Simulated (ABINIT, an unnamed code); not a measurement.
## Quasiparticle gap of NaCoO2 (P6_3/mmc) in ABINIT

How does a plane-wave GW calculation on NaCoO2 (P6_3/mmc) run from the first input to the gap?

Main program and level: ABINIT 10.8.3; LDA and many-body steps on it, plane waves.

Report form: the programs' logs are mostly left out.

### Step 1. Set-up

Symmetry: P6_3/mmc, No. 194, hexagonal system. The conventional cell has a = 2.877 Å, b = 2.877 Å, c = 10.390 Å, α = 90.00°, β = 90.00°, γ = 120.00°. Nearest to Na lie 6 O at 2.31 Å. Nearest to Co lie 6 O at 1.93 Å. Nearest to O lie 3 Co at 1.93 Å and 3 Na at 2.31 Å. Farther neighbours and most contacts between anions are not listed.

The cell and positions are those that the Materials Project relaxed with its own functionals (PBE, PBE+U or r2SCAN), kept fixed.

### Step 2. Ground state

This step: ABINIT 10.8.3; DFT, LDA, plane waves, norm-conserving pseudopotentials.

The ground-state density comes first.

Input file run.abi:

```
acell 3*1.0 Angstrom
rprim 
  2.877190663968 0.000000000007 0.000000000000
  -1.438595331990 2.491720206524 0.000000000000
  0.000000000000 0.000000000000 10.389859300000
ntypat 3
znucl 11 27 8
natom 8
typat 1 1 2 2 3 3 3 3
xred 
  0.666666666667 0.333333333333 0.250000000000
  0.333333333333 0.666666666667 0.750000000000
  -0.000000000000 -0.000000000000 0.500000000000
  -0.000000000000 -0.000000000000 0.000000000000
  0.333333333333 0.666666666667 0.404821040000
  0.666666666667 0.333333333333 0.595178960000
  0.666666666667 0.333333333333 0.904821040000
  0.333333333333 0.666666666667 0.095178960000
pp_dirpath "pseudos"
pseudos "Na.upf, Co.upf, O.upf"
ecut 42
ngkpt 9 9 2
nshiftk 1
shiftk 0 0 0
kptopt 1
chksymbreak 0
nband 46
occopt 1
tolvrs 1e-10
nstep 60
prtwf 0
optforces 0
optstress 0
indata_prefix "in"
outdata_prefix "out"
tmpdata_prefix "tmp"
```

Started as:

```bash
$ OMP_NUM_THREADS=1 mpirun -n 4 abinit run.abi > log
```

Wall time 96 s (4 MPI ranks of Intel Xeon Platinum 8488C (Sapphire Rapids), shared host); peak memory 0.5 GiB; 6.3 min of CPU time.

Numbers from this step:

- total energy: -12599.0615 eV
- gap: 0.6631 eV
- k of the valence top: 0.1111, 0.1111, 0
- k of the conduction bottom: 0.2222, 0, 0
- least direct gap: 0.6724 eV

The gap is indirect, with the least direct gap 0.009 eV higher.

### Step 3. Bands along the symmetry lines

The cheap functional maps the bands first; the places of the edges decide which points the dearer methods must see.

run.abi, as its differences from that of step 2:

```diff
@@ -21,14 +21,53 @@
 ecut 42
-ngkpt 9 9 2
-nshiftk 1
-shiftk 0 0 0
-kptopt 1
-chksymbreak 0
-nband 46
-occopt 1
-tolvrs 1e-10
-nstep 60
+iscf -2
+irdden 1
+kptopt 0
+nkpt 39
+kpt 
+  0.00000000 0.00000000 0.00000000
+  0.12500000 0.00000000 0.00000000
+  0.25000000 0.00000000 0.00000000
+  0.37500000 0.00000000 0.00000000
+  0.50000000 0.00000000 0.00000000
+  0.45833333 0.08333333 0.00000000
+  0.41666666 0.16666666 0.00000000
+  0.37500000 0.25000000 0.00000000
+  0.33333333 0.33333333 0.00000000
+  0.25000000 0.25000000 0.00000000
+  0.16666666 0.16666666 0.00000000
+  0.08333333 0.08333333 0.00000000
+  0.00000000 0.00000000 0.00000000
+  0.00000000 0.00000000 0.12500000
+  0.00000000 0.00000000 0.25000000
+  0.00000000 0.00000000 0.37500000
+  0.00000000 0.00000000 0.50000000
+  0.12500000 0.00000000 0.50000000
+  0.25000000 0.00000000 0.50000000
+  0.37500000 0.00000000 0.50000000
+  0.50000000 0.00000000 0.50000000
+  0.45833333 0.08333333 0.50000000
+  0.41666666 0.16666666 0.50000000
+  0.37500000 0.25000000 0.50000000
+  0.33333333 0.33333333 0.50000000
+  0.25000000 0.25000000 0.50000000
+  0.16666666 0.16666666 0.50000000
+  0.08333333 0.08333333 0.50000000
+  0.00000000 0.00000000 0.50000000
+  0.50000000 0.00000000 0.50000000
+  0.50000000 0.00000000 0.37500000
+  0.50000000 0.00000000 0.25000000
+  0.50000000 0.00000000 0.12500000
+  0.50000000 -0.00000000 0.00000000
+  0.33333333 0.33333333 0.50000000
+  0.33333333 0.33333333 0.37500000
+  0.33333333 0.33333333 0.25000000
+  0.33333333 0.33333333 0.12500000
+  0.33333333 0.33333333 0.00000000
+istwfk *1
+nband 45
+nbdbuf 2
+tolwfr 1e-08
+nstep 40
 prtwf 0
-optforces 0
-optstress 0
+prtvol 0
 indata_prefix "in"
```

Run time: 80 s. Hardware: 4 MPI ranks; peak memory 0.51 GiB.

This step gave:

```yaml
gap: 0.6044 eV
k_of_the_valence_top: 0.0833, 0.0833, 0
k_of_the_conduction_bottom: 0.25, 0, 0
least_direct_gap: 0.6509 eV
```

The gap is 0.604 eV, −0.059 eV from the run before at this level.

Electronic bands along the path, in eV, zero at the top of the highest filled band:

| point | band 35 | band 36 | band 37 | band 38 | band 39 | band 40 | band 41 | band 42 |
| --- | --- | --- | --- | --- | --- | --- | --- | --- |
| Γ | -1.23 | -1.23 | -0.29 | -0.08 | 1.73 | 1.73 | 1.76 | 1.76 |
| halfway | -0.51 | -0.50 | -0.21 | -0.05 | 0.60 | 1.03 | 1.51 | 1.52 |
| M | -0.63 | -0.63 | -0.35 | -0.32 | 1.19 | 1.42 | 1.63 | 1.65 |
| halfway | -0.54 | -0.49 | -0.33 | -0.26 | 1.17 | 1.26 | 1.34 | 1.37 |
| K | -0.33 | -0.33 | -0.24 | -0.24 | 1.07 | 1.07 | 1.23 | 1.23 |
| halfway | -0.49 | -0.36 | -0.27 | -0.18 | 0.80 | 1.10 | 1.13 | 1.30 |
| Γ | -1.23 | -1.23 | -0.29 | -0.08 | 1.73 | 1.73 | 1.76 | 1.76 |
| halfway | -1.23 | -1.23 | -0.25 | -0.10 | 1.73 | 1.73 | 1.76 | 1.76 |
| A | -1.23 | -1.23 | -0.16 | -0.16 | 1.75 | 1.75 | 1.75 | 1.75 |
| halfway | -0.50 | -0.50 | -0.14 | -0.14 | 0.82 | 0.82 | 1.52 | 1.52 |
| L | -0.63 | -0.63 | -0.34 | -0.34 | 1.30 | 1.30 | 1.64 | 1.64 |
| halfway | -0.52 | -0.52 | -0.29 | -0.29 | 1.25 | 1.25 | 1.32 | 1.32 |
| H | -0.33 | -0.33 | -0.25 | -0.25 | 1.15 | 1.15 | 1.15 | 1.15 |
| halfway | -0.43 | -0.43 | -0.22 | -0.22 | 0.91 | 0.91 | 1.25 | 1.25 |
| A | -1.23 | -1.23 | -0.16 | -0.16 | 1.75 | 1.75 | 1.75 | 1.75 |
| jump to L | -0.63 | -0.63 | -0.34 | -0.34 | 1.30 | 1.30 | 1.64 | 1.64 |
| halfway | -0.63 | -0.63 | -0.34 | -0.33 | 1.22 | 1.38 | 1.64 | 1.65 |
| M | -0.63 | -0.63 | -0.35 | -0.32 | 1.19 | 1.42 | 1.63 | 1.65 |
| jump to H | -0.33 | -0.33 | -0.25 | -0.25 | 1.15 | 1.15 | 1.15 | 1.15 |
| halfway | -0.33 | -0.33 | -0.25 | -0.25 | 1.10 | 1.10 | 1.21 | 1.21 |
| K | -0.33 | -0.33 | -0.24 | -0.24 | 1.07 | 1.07 | 1.23 | 1.23 |

### Step 4. Empty states on the mesh, 3×3×1 mesh, 97 bands

The sums over transitions need many empty states on a uniform mesh; this step solves for them.

Input file run.abi:

```
acell 3*1.0 Angstrom
rprim 
  2.877190663968 0.000000000007 0.000000000000
  -1.438595331990 2.491720206524 0.000000000000
  0.000000000000 0.000000000000 10.389859300000
ntypat 3
znucl 11 27 8
natom 8
typat 1 1 2 2 3 3 3 3
xred 
  0.666666666667 0.333333333333 0.250000000000
  0.333333333333 0.666666666667 0.750000000000
  -0.000000000000 -0.000000000000 0.500000000000
  -0.000000000000 -0.000000000000 0.000000000000
  0.333333333333 0.666666666667 0.404821040000
  0.666666666667 0.333333333333 0.595178960000
  0.666666666667 0.333333333333 0.904821040000
  0.333333333333 0.666666666667 0.095178960000
pp_dirpath "pseudos"
pseudos "Na.upf, Co.upf, O.upf"
ecut 42
ngkpt 3 3 1
nshiftk 1
shiftk 0 0 0
kptopt 1
chksymbreak 0
iscf -2
irdden 1
istwfk *1
nband 97
nbdbuf 8
tolwfr 1e-09
nstep 60
prtvol 0
indata_prefix "in"
outdata_prefix "out"
tmpdata_prefix "tmp"
```

Started as:

```bash
$ OMP_NUM_THREADS=1 mpirun -n 3 abinit run.abi > log
```

Elapsed: 27 s, on 3 MPI ranks; peak memory 0.3 GiB.

This step gave:

| Item | Value |
| --- | --- |
| gap | 0.8289 eV |
| k of the valence top | 0, 0, 0 |
| k of the conduction bottom | 0.3333, 0, 0 |
| least direct gap | 0.9219 eV |
| k points computed | 3 |
| lowest point of the top converged band, above the valence top | 37.87 eV |

On this mesh the gap is 0.829 eV. The earlier step found 0.663 eV, so this mesh misses an edge.

### Step 5. Screening, 3×3×1 mesh, 89 bands, screening to 98 eV

The RPA dielectric matrix is built and inverted for each q.

This step: RPA screening on LDA, plane waves, norm-conserving pseudopotentials.

run.abi, as its differences from that of step 4:

```diff
@@ -26,10 +26,11 @@
 chksymbreak 0
-iscf -2
-irdden 1
 istwfk *1
-nband 97
-nbdbuf 8
-tolwfr 1e-09
-nstep 60
-prtvol 0
+occopt 1
+irdwfk 1
+optdriver 3
+nband 89
+ecuteps 3.6
+inclvkb 2
+awtr 1
+symchi 1
 indata_prefix "in"
```

Started as:

```bash
$ OMP_NUM_THREADS=1 mpirun -n 4 abinit run.abi > log
```

It took 24 s on 4 MPI ranks; peak memory 1 GiB; 93 s of CPU time.

Numbers from this step:

* ε∞ with local fields, on this mesh, along the program's q direction: 9.342
* the same without local fields: 9.828
* plasma frequency: 37.51 eV
* plane waves in the screening matrix: 167

Local fields lower ε∞ by 5 %. On a Γ-centred mesh this coarse the value itself is usually too large, while a short band sum pulls it down.

### Step 6. Self-energy, 3×3×1 mesh, 89 bands, screening to 98 eV

The self-energy is evaluated for the states that the input lists, and the levels follow from it, in one-shot runs by the linearised quasiparticle equation.

This step: G0W0 on LDA, plane waves, norm-conserving pseudopotentials.

run.abi, as its differences from that of step 5:

```diff
@@ -29,8 +29,17 @@
 irdwfk 1
-optdriver 3
+optdriver 4
 nband 89
+gwcalctyp 0
+ecutsigx 42
+symsigma 1
+nkptgw 2
+kptgw 
+  0.0000000000 0.0000000000 0.0000000000
+  0.3333333333 0.0000000000 0.0000000000
+bdgw 
+  37 40
+  37 40
 ecuteps 3.6
-inclvkb 2
-awtr 1
-symchi 1
+irdscr 1
+ppmodel 1
 indata_prefix "in"
```

Wall time 10 s (4 MPI ranks); peak memory 0.67 GiB.

This step gave:

```yaml
g0w0_gap_on_the_points_computed: 1.945 eV
starting_gap_on_the_mesh: 0.8289 eV
k_of_the_valence_top: 0, 0, 0
k_of_the_conduction_bottom: 0.3333, 0, 0
z_at_the_valence_top: 0.718
z_at_the_conduction_bottom: 0.731
least_direct_g0w0_gap_on_the_computed_points: 1.997 eV
```

The gap on the mesh goes from 0.83 eV to 1.95 eV, a correction of +1.12 eV. The start differs from the 0.66 eV found before because the two sample other k points.

Limits: finite bands, cutoff and mesh; no spin polarisation; d states lean on the start; coarse k mesh. v1 is the top filled band, c1 the lowest empty one. The levels before and after the correction (eV, zero at the valence-band top of each column):

|  | conduction bottom | valence top |
| --- | --- | --- |
| Kohn-Sham | 0.83 | 0.00 |
| G0W0 | 1.95 | 0.00 |

|  | level | energy (eV) |
| --- | --- | --- |
| Kohn-Sham | Γ v2 | -0.215 |
| Kohn-Sham | Γ v1 | 0.000 |
| Kohn-Sham | Γ c1-c2 | 1.808 |
| Kohn-Sham | (0.333 0 0) v2 | -0.194 |
| Kohn-Sham | (0.333 0 0) v1 | -0.093 |
| Kohn-Sham | (0.333 0 0) c1 | 0.829 |
| Kohn-Sham | (0.333 0 0) c2 | 1.221 |
| G0W0 | Γ v2 | -0.219 |
| G0W0 | Γ v1 | 0.000 |
| G0W0 | Γ c1-c2 | 2.950 |
| G0W0 | (0.333 0 0) v2 | -0.154 |
| G0W0 | (0.333 0 0) v1 | -0.052 |
| G0W0 | (0.333 0 0) c1 | 1.945 |
| G0W0 | (0.333 0 0) c2 | 2.362 |

### Step 7. Where the time went

Times are wall times on the hardware named with each run, good to a factor of about two.

| step | time | share | memory (GiB) |
| --- | --- | --- | --- |
| ground state | 96 s | 40 % | 0.5 |
| bands along the symmetry lines | 80 s | 34 % | 0.51 |
| empty states on the mesh | 27 s | 12 % | 0.3 |
| screening | 24 s | 10 % | 1.0 |
| self-energy | 10 s | 4 % | 0.67 |

### Step 8. What came out

```json
{"LDA gap": "0.60 eV, indirect (only 47 meV under the direct gap)", "G0W0 gap on the mesh": "1.95 eV", "G0W0 gap over the zone (rigid shift)": "1.72 eV", "GW settings": "3×3×1 mesh, 89 bands, screening to 98 eV, Godby-Needs plasmon pole", "known limits": "not at the basis limit; no spin polarisation; d states lean on the start; coarse k mesh"}
```

**Reading.** G0W0 moves the gap on the mesh from 0.83 eV to 1.95 eV (+1.12 eV), with Z of 0.72 and 0.73 at the edges. The mesh misses the band edges by 0.22 eV in all; a rigid shift gives 1.72 eV for the zone. Local fields lower the RPA ε∞ on this mesh from 9.83 to 9.34; a Γ-centred mesh this coarse tends to raise both, most where the direct gap is narrow, while a short band sum lowers them. Only 2 of the mesh's irreducible points were corrected, so a valley elsewhere could overtake. Bands and cutoff are finite, so the gap is not at the basis limit. The miss can reach some tenths of an eV and take either sign; the mesh is an error of its own. In the G0W0 run levels were corrected at 2 k points alone, so a gap called «on the mesh» is the least over those, and an edge elsewhere would be missed. A denser mesh or path gives a starting gap of 0.60 eV: the GW mesh misses a band edge, so its gaps are not the fundamental one. The 3×3×1 mesh is coarse for this cell, which bears on the long-range parts of exchange and screening. The runs have no spin polarisation. For a closed low-spin shell that is the natural state; where a d or f shell is open it is a constraint, and the gap is then not the crystal's own. With d states at the gap, one-shot GW leans hard on its start.

[Paths, hosts, dates, memory and timing lines, banners, echoed tables and standing remarks are left out of the program output.]

[Logs are printed without paths, hosts, clocks, repeated set-up lines and the standing remarks that a program may print on its own settings, such as how far it seeks lower states.]

[Runs of the session that timed out or met a known fault of the program may be left out.]

[Hosts, paths, dates, database ids (printed as entryN), source tags and the programs' standing remarks are cut or masked in the printed files.]

[G0W0 gaps are taken among the corrected bands and points alone; a level outside them can change the order at an edge.]

[Where the unnamed code stands beside ABINIT at settings called matched, ABINIT's density can come from a denser mesh and the files from another edition; pairs whose starting gaps differed by over 0.03 eV were left out, so agreement reads better than it is.]
